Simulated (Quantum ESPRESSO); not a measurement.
# Li2O (Fm-3m): zone-centre phonons, part 2 of 4

Which modes does Li2O (Fm-3m) have at the zone centre?

Quantum ESPRESSO 7.5; DFT LDA, scalar-relativistic, plane waves, PseudoDojo norm-conserving pseudopotentials.

So far. Step 2 (A first look): A gap of 4.8 eV opens on this mesh, so the crystal is taken as an insulator; the start stands at -6.4 GPa. Step 4 (Self-consistent run for the response): The cell stands at -0.002 GPa, close enough for phonons.

**5. Linear response at Γ**

At q = 0 one unit cell holds all displacements; symmetry groups them into irreducible representations that are solved one by one. The response to a field gives ε∞ and the Born charges, which polar modes need.

File ph.in:

```
phonons
 &inputph
    prefix='x',
    outdir='./tmp',
    fildyn='g.dyn',
    tr2_ph=1.0d-18,
    epsil=.true.,
 /
0.000000000000 0.000000000000 0.000000000000
```

Command:

```console
OMP_NUM_THREADS=1 mpirun -n 4 ph.x -nk 4 -in ph.in > ph.out
```

What it wrote:

```text
[banners, grids, parts of the stress and lines that vanish by symmetry left out]
[banner, memory and clock lines left out]
Program PHONON v.7.5

     ./tmp/x.save/

     IMPORTANT: XC functional enforced from input :
     Exchange-correlation= PW
                           (   1   4   0   0   0   0   0)
     Any further DFT definition will be discarded
     Please, verify this is what you really want

     G-vector sticks info

     Reading collected, re-writing distributed wavefunctions in ./tmp/

     Number and degeneracy of irreps per q-point
       N         xq(1)         xq(2)         xq(3)   N irreps
       1   0.000000000   0.000000000   0.000000000       3
        3   3   3

     Calculation of q =    0.0000000   0.0000000   0.0000000

     phonons

     bravais-lattice index     =            2
     lattice parameter (alat)  =       8.4869  a.u.
     unit-cell volume          =     152.8230 (a.u.)^3
     number of atoms/cell      =            3
     number of atomic types    =            2
     kinetic-energy cut-off    =      92.0000  Ry
     charge density cut-off    =     368.0000  Ry
     convergence threshold     =      1.0E-18
     beta                      =       0.7000
     number of iterations used =            4
     Exchange-correlation= PW
                           (   1   4   0   0   0   0   0)

     celldm(1)=    8.48691  celldm(2)=    0.00000  celldm(3)=    0.00000
     celldm(4)=    0.00000  celldm(5)=    0.00000  celldm(6)=    0.00000

     crystal axes: (cart. coord. in units of alat)
               a(1) = ( -0.5000  0.0000  0.5000 )
               a(2) = (  0.0000  0.5000  0.5000 )
               a(3) = ( -0.5000  0.5000  0.0000 )

     reciprocal axes: (cart. coord. in units 2 pi/alat)
               b(1) = ( -1.0000 -1.0000  1.0000 )
               b(2) = (  1.0000  1.0000  1.0000 )
               b(3) = ( -1.0000  1.0000 -1.0000 )

     Atoms inside the unit cell:

     Cartesian axes

     site n.  atom      mass           positions (alat units)
        1  Li      6.9400   tau(    1) = (   -0.75000    0.75000    0.75000  )
        2  Li      6.9400   tau(    2) = (   -0.25000    0.25000    0.25000  )
        3  O      15.9990   tau(    3) = (    0.00000    0.00000    0.00000  )

     Computing dynamical matrix for
                    q = (   0.0000000   0.0000000   0.0000000 )

     49 Sym.Ops. (with q -> -q+G )

     G cutoff =  671.4091  (  18149 G-vectors)     FFT grid: ( 40, 40, 40)
     number of k points=    29
                       cart. coord. in units 2pi/alat
        k(    1) = (   0.0000000   0.0000000   0.0000000), wk =   0.0039062
        k(    2) = (  -0.1250000   0.1250000  -0.1250000), wk =   0.0312500
        k(    3) = (  -0.2500000   0.2500000  -0.2500000), wk =   0.0312500
        [... further k-points left out ...]

     PseudoPot. # 1 for Li read from file:
     ./pseudo/Li.upf
     Pseudo is Norm-conserving, Zval =  3.0
     Using radial grid of 1944 points,  4 beta functions with:
                l(1) =   0
                l(2) =   0
                l(3) =   1
                l(4) =   1

     PseudoPot. # 2 for O  read from file:
     ./pseudo/O.upf
     Pseudo is Norm-conserving + core correction, Zval =  6.0
     Using radial grid of  926 points,  5 beta functions with:
                l(1) =   0
                l(2) =   0
                l(3) =   1
                l(4) =   1
                l(5) =   2

     Mode symmetry, O_h (m-3m)  point group:

     Electric field:
     Dielectric constant
     Born effective charges as d Force / d E

     Atomic displacements:
     There are    3 irreducible representations

     Representation     1      3 modes -  To be done

     Representation     2      3 modes -  To be done

     Representation     3      3 modes -  To be done

     Alpha used in Ewald sum =   2.8000

     Electric Fields Calculation

      iter #   1   av.it.:   5.7
      thresh= 1.000E-02 alpha_mix =  0.700 |ddv_scf|^2 =  1.075E-08

      iter #   2   av.it.:  10.5
      thresh= 1.037E-05 alpha_mix =  0.700 |ddv_scf|^2 =  1.033E-10

      iter #   3   av.it.:  10.8
      thresh= 1.016E-06 alpha_mix =  0.700 |ddv_scf|^2 =  6.865E-12

      iter #   4   av.it.:  10.9
      thresh= 2.620E-07 alpha_mix =  0.700 |ddv_scf|^2 =  1.211E-13

      iter #   5   av.it.:  10.5
      thresh= 3.479E-08 alpha_mix =  0.700 |ddv_scf|^2 =  7.308E-17

      iter #   6   av.it.:  10.7
      thresh= 8.549E-10 alpha_mix =  0.700 |ddv_scf|^2 =  2.100E-19

     End of electric fields calculation

          Dielectric constant in cartesian axis

          (       2.896851356       0.000000000       0.000000000 )
          (       0.000000000       2.896851356      -0.000000000 )
          (       0.000000000      -0.000000000       2.896851356 )

          Effective charges (d Force / dE) in cartesian axis without acoustic sum rule applied (asr)

           atom    1  Li    Mean Z*:        0.88901
      Ex  (        0.88901        0.00000        0.00000 )
      Ey  (        0.00000        0.88901       -0.00000 )
      Ez  (        0.00000        0.00000        0.88901 )
           atom    2  Li    Mean Z*:        0.88901
      Ex  (        0.88901        0.00000        0.00000 )
      Ey  (        0.00000        0.88901       -0.00000 )
      Ez  (        0.00000       -0.00000        0.88901 )
           atom    3  O     Mean Z*:       -1.77760
      Ex  (       -1.77760       -0.00000       -0.00000 )
      Ey  (       -0.00000       -1.77760        0.00000 )
      Ez  (       -0.00000        0.00000       -1.77760 )

          Effective charges Sum: Mean:        0.00041
              0.00041        0.00000        0.00000
              0.00000        0.00041        0.00000
              0.00000        0.00000        0.00041

          Effective charges (d Force / dE) in cartesian axis with asr applied:
           atom    1  Li    Mean Z*:        0.88887
      E*x (        0.88887        0.00000        0.00000 )
      E*y (        0.00000        0.88887       -0.00000 )
      E*z (        0.00000       -0.00000        0.88887 )
           atom    2  Li    Mean Z*:        0.88887
      E*x (        0.88887        0.00000        0.00000 )
      E*y (        0.00000        0.88887       -0.00000 )
      E*z (       -0.00000       -0.00000        0.88887 )
           atom    3  O     Mean Z*:       -1.77774
      E*x (       -1.77774       -0.00000       -0.00000 )
      E*y (       -0.00000       -1.77774        0.00000 )
      E*z (       -0.00000        0.00000       -1.77774 )

     Representation #   1 modes #   1   2   3

     Self-consistent Calculation

      iter #   1   av.it.:   5.5
      thresh= 1.000E-02 alpha_mix =  0.700 |ddv_scf|^2 =  1.526E-07

      iter #   2   av.it.:  10.7
      thresh= 3.906E-05 alpha_mix =  0.700 |ddv_scf|^2 =  3.512E-09

      iter #   3   av.it.:  10.7
      thresh= 5.927E-06 alpha_mix =  0.700 |ddv_scf|^2 =  7.956E-12

      iter #   4   av.it.:  10.8
      thresh= 2.821E-07 alpha_mix =  0.700 |ddv_scf|^2 =  2.121E-14

      iter #   5   av.it.:  10.6
      thresh= 1.456E-08 alpha_mix =  0.700 |ddv_scf|^2 =  2.326E-16

      iter #   6   av.it.:  10.6
      thresh= 1.525E-09 alpha_mix =  0.700 |ddv_scf|^2 =  3.769E-18

      iter #   7   av.it.:  11.3
      thresh= 1.942E-10 alpha_mix =  0.700 |ddv_scf|^2 =  2.269E-21

     End of self-consistent calculation

     Convergence has been achieved

     Representation #   2 modes #   4   5   6

     Self-consistent Calculation

      iter #   1   av.it.:   6.7
      thresh= 1.000E-02 alpha_mix =  0.700 |ddv_scf|^2 =  7.544E-07

[...]
End of self-consistent calculation

     Convergence has been achieved

     Representation #   3 modes #   7   8   9

     Self-consistent Calculation

      iter #   1   av.it.:   5.3
      thresh= 1.000E-02 alpha_mix =  0.700 |ddv_scf|^2 =  8.867E-08

      iter #   2   av.it.:  10.8
      thresh= 2.978E-05 alpha_mix =  0.700 |ddv_scf|^2 =  3.002E-09

      iter #   3   av.it.:  11.2
      thresh= 5.479E-06 alpha_mix =  0.700 |ddv_scf|^2 =  1.024E-11

      iter #   4   av.it.:  11.6
      thresh= 3.200E-07 alpha_mix =  0.700 |ddv_scf|^2 =  2.347E-13

      iter #   5   av.it.:  11.0
      thresh= 4.845E-08 alpha_mix =  0.700 |ddv_scf|^2 =  1.775E-15

      iter #   6   av.it.:  11.3
      thresh= 4.213E-09 alpha_mix =  0.700 |ddv_scf|^2 =  5.066E-18

      iter #   7   av.it.:  11.6
      thresh= 2.251E-10 alpha_mix =  0.700 |ddv_scf|^2 =  2.902E-19

     End of self-consistent calculation

     Convergence has been achieved

     Number of q in the star =    1
     List of q in the star:
          1   0.000000000   0.000000000   0.000000000

          Dielectric constant in cartesian axis

          (       2.896851356       0.000000000       0.000000000 )
          (       0.000000000       2.896851356      -0.000000000 )
          (       0.000000000      -0.000000000       2.896851356 )

          Effective charges (d Force / dE) in cartesian axis without acoustic sum rule applied (asr)

           atom    1  Li    Mean Z*:        0.88901
      Ex  (        0.88901        0.00000        0.00000 )
      Ey  (        0.00000        0.88901       -0.00000 )
      Ez  (        0.00000        0.00000        0.88901 )
           atom    2  Li    Mean Z*:        0.88901
      Ex  (        0.88901        0.00000        0.00000 )
      Ey  (        0.00000        0.88901       -0.00000 )
      Ez  (        0.00000       -0.00000        0.88901 )
           atom    3  O     Mean Z*:       -1.77760
      Ex  (       -1.77760       -0.00000       -0.00000 )
      Ey  (       -0.00000       -1.77760        0.00000 )
      Ez  (       -0.00000        0.00000       -1.77760 )

          Effective charges Sum: Mean:        0.00041
              0.00041        0.00000        0.00000
              0.00000        0.00041        0.00000
              0.00000        0.00000        0.00041

          Effective charges (d Force / dE) in cartesian axis with asr applied:
           atom    1  Li    Mean Z*:        0.88887
      E*x (        0.88887        0.00000        0.00000 )
      E*y (        0.00000        0.88887       -0.00000 )
      E*z (        0.00000       -0.00000        0.88887 )
           atom    2  Li    Mean Z*:        0.88887
      E*x (        0.88887        0.00000        0.00000 )
      E*y (        0.00000        0.88887       -0.00000 )
      E*z (       -0.00000       -0.00000        0.88887 )
           atom    3  O     Mean Z*:       -1.77774
      E*x (       -1.77774       -0.00000       -0.00000 )
      E*y (       -0.00000       -1.77774        0.00000 )
      E*z (       -0.00000        0.00000       -1.77774 )

     Diagonalizing the dynamical matrix

     q = (    0.000000000   0.000000000   0.000000000 )

 **************************************************************************
     freq (    1) =      -0.026256 [THz] =      -0.875813 [cm-1]
     freq (    2) =      -0.026256 [THz] =      -0.875813 [cm-1]
     freq (    3) =      -0.026256 [THz] =      -0.875813 [cm-1]
     freq (    4) =      14.421766 [THz] =     481.058335 [cm-1]
     freq (    5) =      14.421766 [THz] =     481.058335 [cm-1]
     freq (    6) =      14.421766 [THz] =     481.058335 [cm-1]
     freq (    7) =      16.873052 [THz] =     562.824439 [cm-1]
     freq (    8) =      16.873052 [THz] =     562.824439 [cm-1]
     freq (    9) =      16.873052 [THz] =     562.824439 [cm-1]
 **************************************************************************

     Mode symmetry, O_h (m-3m)  point group:

     freq (   1-   3) =         -0.9  [cm-1]   --> T_1u G_15  G_4- I
     freq (   4-   6) =        481.1  [cm-1]   --> T_1u G_15  G_4- I
     freq (   7-   9) =        562.8  [cm-1]   --> T_2g G_25' G_5+ R
```

Run time: 62 s. Hardware: 4 MPI ranks of Arm Neoverse V1, shared host; 4.1 min of CPU time.

Numbers from this step:

| Item | Value |
| --- | --- |
| miss of the charge sum rule | 4.20e-4 e |
| largest acoustic frequency at the zone centre before the sum rule | -0.88 cm⁻¹ |
| highest optical zone-centre mode (no LO-TO term) | 562.8 cm⁻¹ |
| lowest optical zone-centre mode | 481.1 cm⁻¹ |
| mean high-frequency dielectric constant | 2.897 |
| largest Born charge in size (third of the trace) | 1.778 e |

Born charge (rows field, columns displacement), before the sum rule (e), principal values of the symmetric part by kind of site:

| atom | atoms with these values | low | middle | high | mean |
| --- | --- | --- | --- | --- | --- |
| Li1 | 2 | 0.89 | 0.89 | 0.89 | 0.89 |
| O3 | 1 | -1.78 | -1.78 | -1.78 | -1.78 |

In full for Li1:

```
0.89 0.00 0.00
0.00 0.89 0.00
0.00 0.00 0.89
```

High-frequency dielectric tensor:

```
2.90 0.00 0.00
0.00 2.90 0.00
0.00 0.00 2.90
```

The acoustic modes at Γ come out as far as 0.9 cm⁻¹ from zero, where they should vanish, a small numerical error; the Born charges miss their sum rule by 4.2e-4 e, which is good.

**6. Modes with the sum rule**

A rigid shift of the crystal must cost nothing, but grids and finite bases break this; the acoustic sum rule is imposed before the matrix is diagonalised again. With Born charges the intensities follow, and the static dielectric tensor.

File dynmat.in:

```
 &input
    fildyn='g.dyn',
    asr='simple',
    fileig='dynmat.eig',
    lperm=.true.,
 /
```

Command:

```console
dynmat.x -in dynmat.in > dynmat.out
```

What it wrote:

```text
[banner, memory and clock lines left out]
Program DYNMAT v.7.5

     Reading Dynamical Matrix from file g.dyn
     ...Force constants read
     ...epsilon and Z* read
     A direction for q was not specified:TO-LO splitting will be absent

     Polarizability (A^3 units)
     multiply by 0.612639 for Clausius-Mossotti correction
         3.418342    0.000000    0.000000
         0.000000    3.418342   -0.000000
         0.000000   -0.000000    3.418342

     IR activities are in (D/A)^2/amu units

# mode   [cm-1]    [THz]      IR
    1     -0.00   -0.0000    0.0000
    2     -0.00   -0.0000    0.0000
    3      0.00    0.0000    0.0000
    4    481.06   14.4217    9.8104
    5    481.06   14.4217    9.8104
    6    481.06   14.4217    9.8104
    7    562.81   16.8726    0.0000
    8    562.81   16.8726    0.0000
    9    562.81   16.8726    0.0000

Electronic dielectric permittivity tensor (relative, adimensional)
         2.896851    0.000000    0.000000
         0.000000    2.896851   -0.000000
         0.000000   -0.000000    2.896851

 ... with zone-center polar mode contributions
         6.889446    0.000000   -0.000000
         0.000000    6.889446    0.000000
        -0.000000    0.000000    6.889446

[end of the log left out, with the tail of the file of modes that dynmat.x writes under the same name]
```

The job ended after 0.46 s (1 thread).

Numbers from this step:

```
mean static dielectric constant : 6.889
```

Unit eigenvectors of the mass-weighted matrix after the sum rule; no LO-TO term. The modes at Γ (shares of kinetic energy by element, %):

| mode | frequency (cm⁻¹) | symmetry | Li % | O % |
| --- | --- | --- | --- | --- |
| 1 | 0.0 | acoustic | 46 | 54 |
| 2 | 0.0 | acoustic | 46 | 54 |
| 3 | 0.0 | acoustic | 46 | 54 |
| 4 | 481.1 | T1u | 54 | 46 |
| 5 | 481.1 | T1u | 54 | 46 |
| 6 | 481.1 | T1u | 54 | 46 |
| 7 | 562.8 | T2g | 100 | 0 |
| 8 | 562.8 | T2g | 100 | 0 |
| 9 | 562.8 | T2g | 100 | 0 |

Displacements in mode 5 (481.1 cm⁻¹), the largest set to 1:
```
Li1 -1.00  0.00  0.00
Li2 -1.00  0.00  0.00
O3   0.87  0.00  0.00
```

Displacements in mode 9 (562.8 cm⁻¹), the largest set to 1:
```
Li1  1.00 -0.12  0.00
Li2 -1.00  0.12  0.00
O3   0.00  0.00  0.00
```

Degenerate modes summed, no LO-TO term. Infrared lines, with heights relative to the strongest:

| position (cm⁻¹) | lines merged | label | IR intensity, relative |
| --- | --- | --- | --- |
| 481 | 3 | T1u | 100 |
| 563 | 3 | T2g | 0.0 |

Static dielectric tensor (ions relaxed, fixed cell):

```
6.89 0.00 0.00
0.00 6.89 0.00
0.00 0.00 6.89
```

The rule moves no optical mode by more than 0.1 cm⁻¹.

**7. The LO-TO splitting (1 0 0)**

A longitudinal polar mode sets up a macroscopic field that stiffens it; the term hangs on the direction from which q goes to zero.

File dynmat.in:

```
 &input
    fildyn='g.dyn',
    asr='simple',
    fileig='dynmat.eig',
    q(1)=1.0,
    q(2)=0.0,
    q(3)=0.0,
 /
```

Command:

```console
dynmat.x -in dynmat.in > dynmat.out
```

What it wrote:

```text
[banner, memory and clock lines left out]
Program DYNMAT v.7.5

     Reading Dynamical Matrix from file g.dyn
     ...Force constants read
     ...epsilon and Z* read

     Polarizability (A^3 units)
     multiply by 0.612639 for Clausius-Mossotti correction
         3.418342    0.000000    0.000000
         0.000000    3.418342   -0.000000
         0.000000   -0.000000    3.418342

     IR activities are in (D/A)^2/amu units

# mode   [cm-1]    [THz]      IR
    1     -0.00   -0.0000    0.0000
    2     -0.00   -0.0000    0.0000
    3      0.00    0.0000    0.0000
    4    481.06   14.4217    9.8104
    5    481.06   14.4217    9.8104
    6    562.81   16.8726    0.0000
    7    562.81   16.8726    0.0000
    8    562.81   16.8726    0.0000
    9    741.87   22.2406    9.8104

[end of the log left out, with the tail of the file of modes that dynmat.x writes under the same name]
```

Elapsed: 0.44 s, on 1 thread.

Numbers from this step:

```yaml
highest_mode_moved_by_the_lo_to_term: 741.9 cm⁻¹
```

Zone-centre frequencies as printed; negative means imaginary. Modes:

| mode | frequency (cm⁻¹) |
| --- | --- |
| 1 | 0 |
| 2 | 0 |
| 3 | 0 |
| 4 | 481.1 |
| 5 | 481.1 |
| 6 | 562.8 |
| 7 | 562.8 |
| 8 | 562.8 |
| 9 | 741.9 |

The field moves one mode, from 481 to 742 cm⁻¹; the others stay.

**8. Ground state, volume × 0.94**

Bonds stiffen under compression, so frequencies follow the volume; the atoms are not relaxed anew.

File scf.in:

```
 &control
    calculation='scf',
    prefix='x',
    outdir='./tmp',
    pseudo_dir='./pseudo',
    tprnfor=.true.,
    tstress=.true.,
 /
 &system
    ibrav=2,
    celldm(1)=8.31365861,
    nat=3,
    ntyp=2,
    ecutwfc=92.0,
    occupations='fixed',
    nbnd=8,
 /
 &electrons
    conv_thr=1.0d-12,
    mixing_beta=0.7,
    electron_maxstep=100,
 /
ATOMIC_SPECIES
 Li      6.9400  Li.upf
 O      15.9990  O.upf
ATOMIC_POSITIONS crystal
 Li     0.750000000   0.750000000   0.750000000
 Li     0.250000000   0.250000000   0.250000000
 O      0.000000000   0.000000000   0.000000000
K_POINTS automatic
 8 8 8 0 0 0
```

Command:

```console
OMP_NUM_THREADS=1 mpirun -n 4 pw.x -nk 4 -in scf.in > scf.out
```

What it wrote:

```text
[banners, grids, parts of the stress and lines that vanish by symmetry left out]
[banner, memory and clock lines left out]
Program PWSCF v.7.5

[...]
kinetic-energy cutoff     =      92.0000  Ry
     charge density cutoff     =     368.0000  Ry
     scf convergence threshold =      1.0E-12
[...]
Exchange-correlation= SLA  PW   NOGX NOGC
                           (   1   4   0   0   0   0   0)
[...]
48 Sym. Ops., with inversion, found
[...]
number of k points=    29
[...]
End of self-consistent calculation
[...]
highest occupied, lowest unoccupied level (ev):     3.4904    8.5845
!    total energy              =     -61.75212211 Ry
[...]
convergence has been achieved in  11 iterations
[...]
atom    1 type  1   force =    -0.00000000    0.00000000    0.00000000
     atom    2 type  1   force =     0.00000000   -0.00000000   -0.00000000
     atom    3 type  2   force =     0.00000000    0.00000000    0.00000000
     Total force =     0.000000     Total SCF correction =     0.000000
[...]
total   stress  (Ry/bohr**3)                   (kbar)     P=       65.90
[...]
XML data file, charge density, pseudopotentials, collected wavefunctions
```

Elapsed: 3.2 s, on 4 MPI ranks.

Numbers from this step:

```
volume per atom   : 7.096 Å³
pressure          : 6.590 GPa
gap on the k-mesh : 5.094 eV
```

(Continued in part 3 of 4.)

[Host names and launcher messages were left out of these logs when they were recorded.]

[Logs are printed without paths, hosts, clocks, repeated set-up lines and the standing remarks that a program may print on its own settings, such as how far it seeks lower states.]

[Hosts, paths, dates, database ids (printed as entryN), source tags and the programs' standing remarks are cut or masked in the printed files.]
